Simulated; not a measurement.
# EuFe2P2: which magnetic order is lowest

Wanted: the moments of EuFe2P2 and the energy of each order that was tried.

Method: PBE with U = 6 eV on Eu f; plane-wave spin-polarised DFT, collinear, PAW, self-consistent single point; PAW set soft_1.

### Step 1. Set-up

It takes space group I4/mmm (No. 139, tetragonal). Conventional cell: a = 3.776 Å, b = 3.776 Å, c = 10.802 Å, α = 90.00°, β = 90.00°, γ = 90.00°. Nearest to Eu lie 10 P at 3.13 to 3.77 Å and 8 Fe at 3.30 Å and 4 Eu at 3.78 Å. Fe has 4 P at 2.17 Å and 4 Fe at 2.67 Å and 4 Eu at 3.30 Å nearest. Nearest to P lie 4 Fe at 2.17 Å and 5 Eu at 3.13 to 3.77 Å and 9 P at 3.26 to 3.78 Å. Farther neighbours are not listed.

### Step 2. Run 1 (ferro +++)

A self-consistent run from these starting moments shows which magnetic state they lead to.

All moments start parallel, the simplest order.

input.yaml reads:

```yaml
crystal:
  lattice:
    - [-1.8879861626, 1.8879861626, 5.4011464988]
    - [1.8879861626, -1.8879861626, 5.4011464988]
    - [1.8879861626, 1.8879861626, -5.4011464988]
  atoms:
    - { symbol: Eu, position: [0.0, 0.0, 0.0], spin: 7.0 }
    - { symbol: Fe, position: [0.75, 0.25, 0.5], spin: 2.8 }
    - { symbol: Fe, position: [0.25, 0.75, 0.5], spin: 2.8 }
    - { symbol: P, position: [0.65069117, 0.65069117, 0.0] }
    - { symbol: P, position: [0.34930883, 0.34930883, 0.0] }
magnetization:
  spin_polarized: true
kpoints:
  mp_grid: { grid: [12, 12, 12] }
hamiltonian:
  xc: pbe
  hubbard:
    sites: [{ species: Eu, l: f, u_eff: 6.0 }]
    projectors: ortho-atomic
  pseudopotentials: { kind: paw, paw: { folder: soft_1 } }
scf:
  occupations: { method: fermi_dirac, width: 0.05 }
  lower_state_search: "off"
checkpoint:
  write: ground.run
  compress: false
  write_wavefunctions: false
  write_every: 100000
```

The run is started by

```
$ dft run input.yaml --threads 4 --pin off --max-ram 8192MiB --backend cpu --events-out ev --progress --plain --runs-dir out
```

Numbers of over 12 decimals in the logs are rounded to 6 here.

Log:

```text
basis.fft_grid_basis auto: the FFT boxes are laid along the combinations [[1, 0, 1], [0, 1, 1], [0, 0, 1]] of the cell's own vectors, 3.776, 3.776 and 6.025 Å long. The dense box has 27×27×45 points. Along the cell's own vectors, as sized, it would have 45×45×45, 2.78 times as many. Of the 16 symmetry operations that the crystal satisfies within crystal.symmetry.tolerance (time reversal apart; of a slab, those that k [...]
Engine: dft, aarch64-unknown-linux-gnu
Pseudopotentials: kind: paw
Pseudopotential: Eu, paw, valence charge 17, recommended cutoff 420 eV (normal), soft_1/Eu.paw
Pseudopotential: Fe, paw, valence charge 16, recommended cutoff 420 eV (normal), soft_1/Fe.paw
Pseudopotential: P, paw, valence charge 5, recommended cutoff 420 eV (normal), soft_1/P.paw
Functional definition: PBE
  parameter kappa = 0.804
  parameter beta = 0.066725
  exchange = pbe_x(kappa = kappa, mu = beta*pi^2/3)
  correlation = pbe_c(beta = beta)
Crystal: 5 atoms, lattice volume = 77.009 Å³
Basis set: ecut = 420 eV, 1487 PW (Γ), FFT grids on a1+a3, a2+a3, a3
Bands: 43, of which v1, the nominal top of the filled ones, is band 30 counted from 1 (29 counted from 0)
Symmetry: 16 space group operations
Space group: I4/mmm (ITA 139), of the structure as read, at distance tolerance 4.3e-5 Å
Magnetic group: BNS 139.531 (UNI 1191), of the structure as read, at distance tolerance 4.3e-5 Å
k-points: 163 of 1728
Non-local potential: Eu, projectors of the file, l = 0: 3, l = 1: 2, l = 2: 2, l = 3: 3
Non-local potential: Fe, projectors of the file, l = 0: 3, l = 1: 2, l = 2: 3, l = 3: 1
Non-local potential: P, projectors of the file, l = 0: 2, l = 1: 2, l = 2: 1
PAW form: soft (Blöchl's): semilocal exchange-correlation on the pseudo side does not see the compensation charge
PAW one-centre angular grid: Eu, 590 points (default); XC on 64 Gauss nodes
PAW one-centre angular grid: Fe, 590 points (default); XC on 64 Gauss nodes
PAW one-centre angular grid: P, 110 points (default); XC on 64 Gauss nodes
Initial density: superposition of atomic densities (chi_scale 0.1, normalization cell)
Starting moments: Σ|m| = 12.6 μB on 3 of 5 sites
Initial wavefunctions: pseudopotential atomic-orbital guess
Functional: x = pbe(κ = 0.804, μ = 0.219515), c = pbe(β = 0.066725)
SCF iter   1: F=—  HF=-19240.545671 eV  |F-HF|=—  |Δ(HF+E_count)|=         —  Δρ=2.10e-1 (↑2.10e-1 ↓1.85e-1)  dr2=8.18e0  dr2_m=2.67e1  M=9.911 μB ∫|m|=10.305 μB  β_m=0.30  ethr=3.10e-3  ⟨swp⟩=7.3  Hψ=61206  notcnv=0  defer=4
preconditioner: auto → Kerker (q_TF=auto, 2.610 Å⁻¹)  [metal: Δε(μ)=0.002 eV  Ē_g=10.489 eV  σ=0.050 eV  W_gap=0.01  n_scr=24 (ndim 8)  ℏωp=27.1 eV  f_vac=0.000  D(μ)=4.94/eV (n_scr^D=52)]
spin=Collinear: Kerker preconditioning applied to the charge; magnetization (m = ρ↑ − ρ↓) channel mixes plain (no charge-response kernel on spin).
SCF iter   2: F=—  HF=-19241.532348 eV  |F-HF|=—  |Δ(HF+E_count)|=   9.87e-1  Δρ=1.54e-1 (↑1.54e-1 ↓1.20e-1)  dr2=2.24e0  dr2_m=1.30e1  M=9.828 μB ∫|m|=10.221 μB  β_m=0.30  ethr=3.10e-3  ⟨swp⟩=3.2  Hψ=27316  notcnv=0  defer=1283
SCF iter   3: F=—  HF=-19242.117358 eV  |F-HF|=—  |Δ(HF+E_count)|=   5.85e-1  Δρ=1.01e-1 (↑1.00e-1 ↓1.01e-1)  dr2=2.32e0  dr2_m=6.99e0  M=9.196 μB ∫|m|=9.649 μB  β_m=0.30  ethr=3.10e-3  ⟨swp⟩=3.6  Hψ=25921  notcnv=0  defer=1409
SCF iter   4: F=—  HF=-19242.261437 eV  |F-HF|=—  |Δ(HF+E_count)|=   1.44e-1  Δρ=7.44e-2 (↑7.42e-2 ↓7.44e-2)  dr2=2.71e-1  dr2_m=3.86e0  M=8.898 μB ∫|m|=9.367 μB  β_m=0.30  ethr=3.10e-3  ⟨swp⟩=2.7  Hψ=19356  notcnv=0  defer=1386
SCF iter   5: F=—  HF=-19242.534838 eV  |F-HF|=—  |Δ(HF+E_count)|=   2.73e-1  Δρ=6.51e-2 (↑6.51e-2 ↓6.32e-2)  dr2=4.62e-2  dr2_m=2.89e0  M=8.539 μB ∫|m|=9.028 μB  β_m=0.30  ethr=4.59e-4  ⟨swp⟩=3.3  Hψ=24743  notcnv=0  defer=1390
SCF iter   6: F=—  HF=-19242.747490 eV  |F-HF|=—  |Δ(HF+E_count)|=   2.13e-1  Δρ=5.29e-2 (↑5.18e-2 ↓5.29e-2)  dr2=2.90e-2  dr2_m=1.92e0  M=8.181 μB ∫|m|=8.669 μB  β_m=0.30  ethr=7.83e-5  ⟨swp⟩=3.1  Hψ=25851  notcnv=0  defer=1380
SCF iter   7: F=—  HF=-19242.905080 eV  |F-HF|=—  |Δ(HF+E_count)|=   1.58e-1  Δρ=4.47e-2 (↑4.23e-2 ↓4.47e-2)  dr2=1.29e-2  dr2_m=1.33e0  M=7.955 μB ∫|m|=8.418 μB  β_m=0.30  ethr=4.91e-5  ⟨swp⟩=2.6  Hψ=23860  notcnv=0  defer=1376
SCF iter   8: F=—  HF=-19243.023293 eV  |F-HF|=—  |Δ(HF+E_count)|=   1.18e-1  Δρ=3.82e-2 (↑3.64e-2 ↓3.82e-2)  dr2=1.36e-2  dr2_m=9.79e-1  M=7.766 μB ∫|m|=8.197 μB  β_m=0.30  ethr=2.19e-5  ⟨swp⟩=2.4  Hψ=23244  notcnv=0  defer=1375
SCF iter   9: F=—  HF=-19243.104708 eV  |F-HF|=—  |Δ(HF+E_count)|=   8.14e-2  Δρ=3.09e-2 (↑3.03e-2 ↓3.09e-2)  dr2=2.46e-3  dr2_m=6.62e-1  M=7.646 μB ∫|m|=8.039 μB  β_m=0.30  ethr=2.19e-5  ⟨swp⟩=2.3  Hψ=22837  notcnv=0  defer=1379
SCF iter  10: F=—  HF=-19243.162889 eV  |F-HF|=—  |Δ(HF+E_count)|=   5.82e-2  Δρ=2.63e-2 (↑2.63e-2 ↓2.44e-2)  dr2=6.96e-3  dr2_m=4.53e-1  M=7.562 μB ∫|m|=7.919 μB  β_m=0.30  ethr=4.17e-6  ⟨swp⟩=2.3  Hψ=25096  notcnv=0  defer=1375
[...]
spin-set hold released at iteration 12 (site moments contracting): the magnetisation degrees of freedom join the quasi-Newton model from the next iteration; the mixer history was flushed
[...]
SCF iter  14: F=—  HF=-19243.324647 eV  |F-HF|=—  |Δ(HF+E_count)|=   7.15e-2  Δρ=1.52e-2 (↑2.22e-3 ↓1.52e-2)  dr2=2.25e-1  dr2_m=3.34e-2  M=7.069 μB ∫|m|=7.270 μB  β_m=0.46  ethr=2.81e-6  ⟨swp⟩=3.3  Hψ=32548  notcnv=0  defer=1372
SCF iter  15: F=—  HF=-19243.311961 eV  |F-HF|=—  |Δ(HF+E_count)|=   1.27e-2  Δρ=2.77e-3 (↑2.77e-3 ↓1.60e-3)  dr2=3.38e-3  dr2_m=2.79e-3  M=6.977 μB ∫|m|=7.207 μB  β_m=0.59  ethr=2.81e-6  ⟨swp⟩=3.0  Hψ=31946  notcnv=0  defer=1361
SCF iter  16: F=—  HF=-19243.313072 eV  |F-HF|=—  |Δ(HF+E_count)|=   1.11e-3  Δρ=1.53e-3 (↑1.53e-3 ↓7.34e-4)  dr2=5.48e-4  dr2_m=8.69e-4  M=6.951 μB ∫|m|=7.233 μB  β_m=0.78  ethr=2.81e-6  ⟨swp⟩=2.5  Hψ=24731  notcnv=0  defer=1356
SCF iter  17: F=—  HF=-19243.313414 eV  |F-HF|=—  |Δ(HF+E_count)|=   3.42e-4  Δρ=8.23e-4 (↑8.23e-4 ↓3.17e-4)  dr2=4.72e-4  dr2_m=1.44e-4  M=6.948 μB ∫|m|=7.254 μB  β_m=0.58  ethr=9.29e-7  ⟨swp⟩=2.5  Hψ=22139  notcnv=0  defer=1356
SCF iter  18: F=—  HF=-19243.313240 eV  |F-HF|=—  |Δ(HF+E_count)|=   1.74e-4  Δρ=3.46e-4 (↑3.46e-4 ↓2.11e-4)  dr2=1.11e-4  dr2_m=2.81e-5  M=6.945 μB ∫|m|=7.256 μB  β_m=0.79  ethr=8.01e-7  ⟨swp⟩=2.0  Hψ=18602  notcnv=0  defer=1355
SCF iter  19: F=—  HF=-19243.313210 eV  |F-HF|=—  |Δ(HF+E_count)|=   2.98e-5  Δρ=8.20e-5 (↑8.20e-5 ↓6.19e-5)  dr2=7.15e-6  dr2_m=1.82e-6  M=6.942 μB ∫|m|=7.259 μB  β_m=0.75  ethr=1.89e-7  ⟨swp⟩=2.0  Hψ=17543  notcnv=0  defer=1355
SCF iter  20: F=—  HF=-19243.313213 eV  |F-HF|=—  |Δ(HF+E_count)|=   2.89e-6  Δρ=1.62e-5 (↑1.62e-5 ↓1.32e-5)  dr2=6.54e-7  dr2_m=1.87e-8  M=6.942 μB ∫|m|=7.260 μB  β_m=0.86  ethr=1.21e-8  ⟨swp⟩=2.1  Hψ=20668  notcnv=0  defer=1355
iter 21 met the thresholds in force, and the SCF goes on: an eigenvalue changes by 0.65 meV, over its tolerance of 0.50 meV (output.eigenvalues, Limitations)
SCF iter  21: F=-19243.313213 eV  HF=-19243.313213 eV  |F-HF|=2.55e-8  |Δ(HF+E_count)|=   2.92e-8  Δρ=4.61e-6 (↑1.93e-6 ↓4.61e-6)  dr2=2.92e-8  dr2_m=2.20e-9  M=6.941 μB ∫|m|=7.260 μB  β_m=0.93  ethr=1.69e-10  ⟨swp⟩=11.9  Hψ=67809  notcnv=0
SCF iter  22: F=-19243.313213 eV  HF=-19243.313213 eV  |F-HF|=7.44e-9  |Δ(HF+E_count)|=  3.89e-10  Δρ=2.20e-6 (↑2.20e-6 ↓6.85e-7)  dr2=7.61e-9  dr2_m=6.28e-10  M=6.941 μB ∫|m|=7.260 μB  ethr=4.95e-11  ⟨swp⟩=1.4  Hψ=35487  notcnv=0
SCF 1 converged in 22 iterations: F = -19243.313213 eV  dr2 = 7.61e-9
  greatest PAW one-centre occupation: 1.000 electrons in one spin orbital (limit 2), on the Fe atom at site 2 (counted from 0), in its partial waves of l = 0
SCF converged after 22 iterations
an eigenvalue changed by more than its tolerance at an iteration that met the thresholds in force, so the SCF went on 1 time: the last check found none over its tolerance
Magnetization: 6.9414 μB (32.9707 up, 26.0293 down)
Absolute magnetization: 7.2598 μB (∫|ρ↑−ρ↓|, with the PAW one-centre terms)
Spin contamination: 0.1230 ħ² per cell (⟨S²⟩ above its minimum at these occupations)
Per-site moments (μB) at R_I (Å): [(6.878330, 1.289928), (-0.049363, 0.895734), (-0.049363, 0.895734), (-0.019559, 0.895734), (-0.019559, 0.895734)]
Free energy (F): -19243.313213 eV
Harris-Foulkes:  -19243.313213 eV  (|F-HF|=7.44e-9)
Internal energy: -19243.294523 eV  (E = F + TS)
E sigma→0 (E₀):  -19243.303868 eV
Entropy (-TS):   -0.018690 eV (-3.738 meV/atom)
Fermi energy:    14.561412 eV
--- Per-component energies (eV) ---
  E_band       = -430.686170
  E_kinetic    = 1114.979642
  E_local      = -8049.902017  (includes V_loc(G=0)·N_el)
  E_nonlocal   = 1318.525711
  E_hartree    = 3406.110031
  E_xc         = -521.734634
  E_vxc        = -588.380691  (∫ρ·V_xc dr)
  E_hubbard    = 0.303765  (on-site DFT+U / exact-exchange correction)
  E_vhub       = -20.179787  (the Hubbard potential's part of the band-sum identity)
  E_paw        = -10348.018164  (= ΣΔE_a)
  E_vpaw       = -1017.945526  (= ΣTr[D̂ρ^β])
  E_aug_tail   = -0.001995  (compensation charges beyond the density's cutoff)
  E_ewald      = -6163.556862
  E_smearing   = -0.018690  (= −TS)
  E_closure    = 0.000000  (closes the sum)
  Σ components = -19243.313213   (vs F -19243.313213, Δ=0.00e0)
Occupation matrices written to <dir>
```

Run time: 38 s. Hardware: 4 threads of Arm Neoverse V1, shared host; peak memory 1.1 GiB.

Site moment by atom:

| atom | site moment (μB) |
| --- | --- |
| Eu1 | 6.88 |
| Fe2 | -0.05 |
| Fe3 | -0.05 |
| P4 | -0.02 |
| P5 | -0.02 |

The run ends ferromagnetic, with moments up to 6.88 μB; some typed moments fell under 0.15 μB.

### Step 3. Start 2: antiferro q=(0,1/2,0) +−+−−+

Wavevectors q are in fractions of the reciprocal vectors of the first cell as typed.

Opposed moments come next; the k mesh has the same density, so that energies compare.

This order needs a doubled cell of 10 atoms.

input.yaml, the sections that differ from step 2:

```yaml
crystal:
  lattice:
    - [-1.8879861626, 1.8879861626, 5.4011464988]
    - [3.7759723252, -3.7759723252, 10.8022929976]
    - [1.8879861626, 1.8879861626, -5.4011464988]
  atoms:
    - { symbol: Eu, position: [0.0, 0.0, 0.0], spin: 7.0 }
    - { symbol: Eu, position: [0.0, 0.5, 0.0], spin: -7.0 }
    - { symbol: Fe, position: [0.75, 0.125, 0.5], spin: 2.8 }
    - { symbol: Fe, position: [0.75, 0.625, 0.5], spin: -2.8 }
    - { symbol: Fe, position: [0.25, 0.375, 0.5], spin: -2.8 }
    - { symbol: Fe, position: [0.25, 0.875, 0.5], spin: 2.8 }
    - { symbol: P, position: [0.65069117, 0.325345585, 0.0] }
    - { symbol: P, position: [0.65069117, 0.825345585, 0.0] }
    - { symbol: P, position: [0.34930883, 0.174654415, 0.0] }
    - { symbol: P, position: [0.34930883, 0.674654415, 0.0] }
kpoints:
  mp_grid: { grid: [12, 6, 12] }
# magnetization, hamiltonian, scf, checkpoint: as in step 2
```

Log:

```text
[...]
Crystal: 10 atoms, lattice volume = 154.019 Å³
Basis set: ecut = 420 eV, 2999 PW (Γ), FFT grids on a1+a3, a2+2a3, a3
Bands: 86, of which v1, the nominal top of the filled ones, is band 59 counted from 1 (58 counted from 0)
Symmetry: 4 space group operations
[...]
k-points: 242 of 864
[...]
Starting moments: Σ|m| = 25.2 μB on 6 of 10 sites
Starting magnetic order: antiferromagnet; a translation exchanges its spin sublattices: spin-degenerate at every k-point
[...]
SCF iter   1: F=—  HF=-38481.856092 eV  |F-HF|=—  |Δ(HF+E_count)|=         —  Δρ=1.98e-1 (↑1.98e-1 ↓1.98e-1)  dr2=1.49e1  dr2_m=5.32e1  M=0.000 μB ∫|m|=20.581 μB  β_m=0.30  ethr=3.10e-3  ⟨swp⟩=6.1  Hψ=87017  notcnv=0  defer=441
[...]
SCF iter  22: F=-38486.607392 eV  HF=-38486.607392 eV  |F-HF|=1.01e-8  |Δ(HF+E_count)|=   2.63e-8  Δρ=1.62e-6 (↑1.62e-6 ↓1.62e-6)  dr2=1.31e-8  dr2_m=8.05e-10  M=0.000 μB ∫|m|=14.255 μB  ethr=8.47e-11  ⟨swp⟩=15.0  Hψ=124474  notcnv=0
SCF 1 converged in 22 iterations: F = -38486.607392 eV  dr2 = 1.31e-8
[...]
SCF converged after 22 iterations
Magnetization: 0.0000 μB (59.0000 up, 59.0000 down)
Absolute magnetization: 14.2724 μB (∫|ρ↑−ρ↓|, with the PAW one-centre terms)
[...]
Per-site moments (μB) at R_I (Å): [(6.866675, 1.289928), (-6.866675, 1.289928), (-0.018208, 0.895734), (0.018208, 0.895734), (0.018208, 0.895734), (-0.018208, 0.895734), (-0.000224166, 0.895734), (0.000224166, 0.895734), (0.000224166, 0.895734), (-0.000224166, 0.895734)]
Free energy (F): -38486.607392 eV
[...]
Internal energy: -38486.571755 eV  (E = F + TS)
E sigma→0 (E₀):  -38486.589573 eV
Entropy (-TS):   -0.035637 eV (-3.564 meV/atom)
Fermi energy:    14.560760 eV
[...]
Occupation matrices written to <dir>
```

Elapsed: 2.2 min, on 4 threads; peak memory 4.3 GiB.

Site moment by atom:

| atom | site moment (μB) |
| --- | --- |
| Eu1 | 6.87 |
| Eu2 | -6.87 |
| Fe3 | -0.02 |
| Fe4 | 0.02 |
| Fe5 | 0.02 |
| Fe6 | -0.02 |
| P7 | 0.00 |
| P8 | 0.00 |
| P9 | 0.00 |
| P10 | 0.00 |

The run ends antiferromagnetic, with moments up to 6.87 μB; some typed moments fell under 0.15 μB, 1.90 meV an atom above the first run in free energy.

### Step 4. Start 3: antiferro q=(0,1/2,0) +−−++−

The density is converged from the given moments; the state reached depends on that start.

This order needs a doubled cell of 10 atoms.

input.yaml, the sections that differ from step 3:

```yaml
crystal:
  lattice:
    - [-1.8879861626, 1.8879861626, 5.4011464988]
    - [3.7759723252, -3.7759723252, 10.8022929976]
    - [1.8879861626, 1.8879861626, -5.4011464988]
  atoms:
    - { symbol: Eu, position: [0.0, 0.0, 0.0], spin: 7.0 }
    - { symbol: Eu, position: [0.0, 0.5, 0.0], spin: -7.0 }
    - { symbol: Fe, position: [0.75, 0.125, 0.5], spin: -2.8 }
    - { symbol: Fe, position: [0.75, 0.625, 0.5], spin: 2.8 }
    - { symbol: Fe, position: [0.25, 0.375, 0.5], spin: 2.8 }
    - { symbol: Fe, position: [0.25, 0.875, 0.5], spin: -2.8 }
    - { symbol: P, position: [0.65069117, 0.325345585, 0.0] }
    - { symbol: P, position: [0.65069117, 0.825345585, 0.0] }
    - { symbol: P, position: [0.34930883, 0.174654415, 0.0] }
    - { symbol: P, position: [0.34930883, 0.674654415, 0.0] }
# magnetization, kpoints, hamiltonian, scf, checkpoint: as in step 3
```

Log:

```text
[...]
Crystal: 10 atoms, lattice volume = 154.019 Å³
Basis set: ecut = 420 eV, 2999 PW (Γ), FFT grids on a1+a3, a2+2a3, a3
Bands: 86, of which v1, the nominal top of the filled ones, is band 59 counted from 1 (58 counted from 0)
Symmetry: 4 space group operations
[...]
k-points: 242 of 864
[...]
Starting moments: Σ|m| = 25.2 μB on 6 of 10 sites
[...]
Free energy (F): -38486.607392 eV
[...]
Internal energy: -38486.571755 eV  (E = F + TS)
E sigma→0 (E₀):  -38486.589573 eV
Entropy (-TS):   -0.035638 eV (-3.564 meV/atom)
Fermi energy:    14.560780 eV
[...]
Occupation matrices written to <dir>
[key lines of the parts left out:]
SCF converged after 21 iterations
Magnetization: 0.0000 μB (59.0000 up, 59.0000 down)
```

Wall time 2.2 min (4 threads); peak memory 4.3 GiB; 8.9 min of CPU time.

Site moment by atom:

| atom | site moment (μB) |
| --- | --- |
| Eu1 | 6.87 |
| Eu2 | -6.87 |
| Fe3 | -0.02 |
| Fe4 | 0.02 |
| Fe5 | 0.02 |
| Fe6 | -0.02 |
| P7 | 0.00 |
| P8 | 0.00 |
| P9 | 0.00 |
| P10 | 0.00 |

The run ends antiferromagnetic, with moments up to 6.87 μB; some typed moments fell under 0.15 μB, 1.90 meV an atom above the first run in free energy.

### Step 5. Start 4: antiferro q=(0,0,1/2) +−+−+−

The cell is doubled to 10 atoms to hold this order.

This run holds the same structure in another cell (b 12.050 → 6.025 Å, c 6.025 → 12.050 Å).

input.yaml, the sections that differ from step 4:

```yaml
crystal:
  lattice:
    - [-1.8879861626, 1.8879861626, 5.4011464988]
    - [1.8879861626, -1.8879861626, 5.4011464988]
    - [3.7759723252, 3.7759723252, -10.8022929976]
  atoms:
    - { symbol: Eu, position: [0.0, 0.0, 0.0], spin: 7.0 }
    - { symbol: Eu, position: [0.0, 0.0, 0.5], spin: -7.0 }
    - { symbol: Fe, position: [0.75, 0.25, 0.25], spin: 2.8 }
    - { symbol: Fe, position: [0.75, 0.25, 0.75], spin: -2.8 }
    - { symbol: Fe, position: [0.25, 0.75, 0.25], spin: 2.8 }
    - { symbol: Fe, position: [0.25, 0.75, 0.75], spin: -2.8 }
    - { symbol: P, position: [0.65069117, 0.65069117, 0.0] }
    - { symbol: P, position: [0.65069117, 0.65069117, 0.5] }
    - { symbol: P, position: [0.34930883, 0.34930883, 0.0] }
    - { symbol: P, position: [0.34930883, 0.34930883, 0.5] }
kpoints:
  mp_grid: { grid: [12, 12, 6] }
# magnetization, hamiltonian, scf, checkpoint: as in step 4
```

Log:

```text
[...]
Crystal: 10 atoms, lattice volume = 154.019 Å³
Basis set: ecut = 420 eV, 2983 PW (Γ), FFT grids on a1+a2+a3, a2, −a1+a2
Bands: 86, of which v1, the nominal top of the filled ones, is band 59 counted from 1 (58 counted from 0)
Symmetry: 4 space group operations
[...]
k-points: 154 of 864 (time reversal used)
[...]
Free energy (F): -38486.604616 eV
[...]
Internal energy: -38486.568897 eV  (E = F + TS)
E sigma→0 (E₀):  -38486.586757 eV
Entropy (-TS):   -0.035720 eV (-3.572 meV/atom)
Fermi energy:    14.560466 eV
[...]
Occupation matrices written to <dir>
[key lines of the parts left out:]
SCF converged after 24 iterations
Magnetization: 0.0000 μB (59.0000 up, 59.0000 down)
```

Run time: 2.6 min. Hardware: 4 threads; peak memory 2.9 GiB; 10 min of CPU time.

The run ends antiferromagnetic, with moments up to 6.86 μB; some typed moments fell under 0.15 μB, 2.18 meV an atom above the first run in free energy.

(Part 1 of 2 ends here.)

[Logs and program files are shortened in this print: banners, set-up blocks, solver, clock and traceback lines can be left out without a mark of their own.]

[Logs are printed without paths, hosts, clocks, repeated set-up lines and the standing remarks that a program may print on its own settings, such as how far it seeks lower states.]

[Hosts, paths, dates, database ids (printed as entryN), source tags and the programs' standing remarks are cut or masked in the printed files.]

[Where a cell is said to come from a database of computed structures, the database is the Materials Project.]
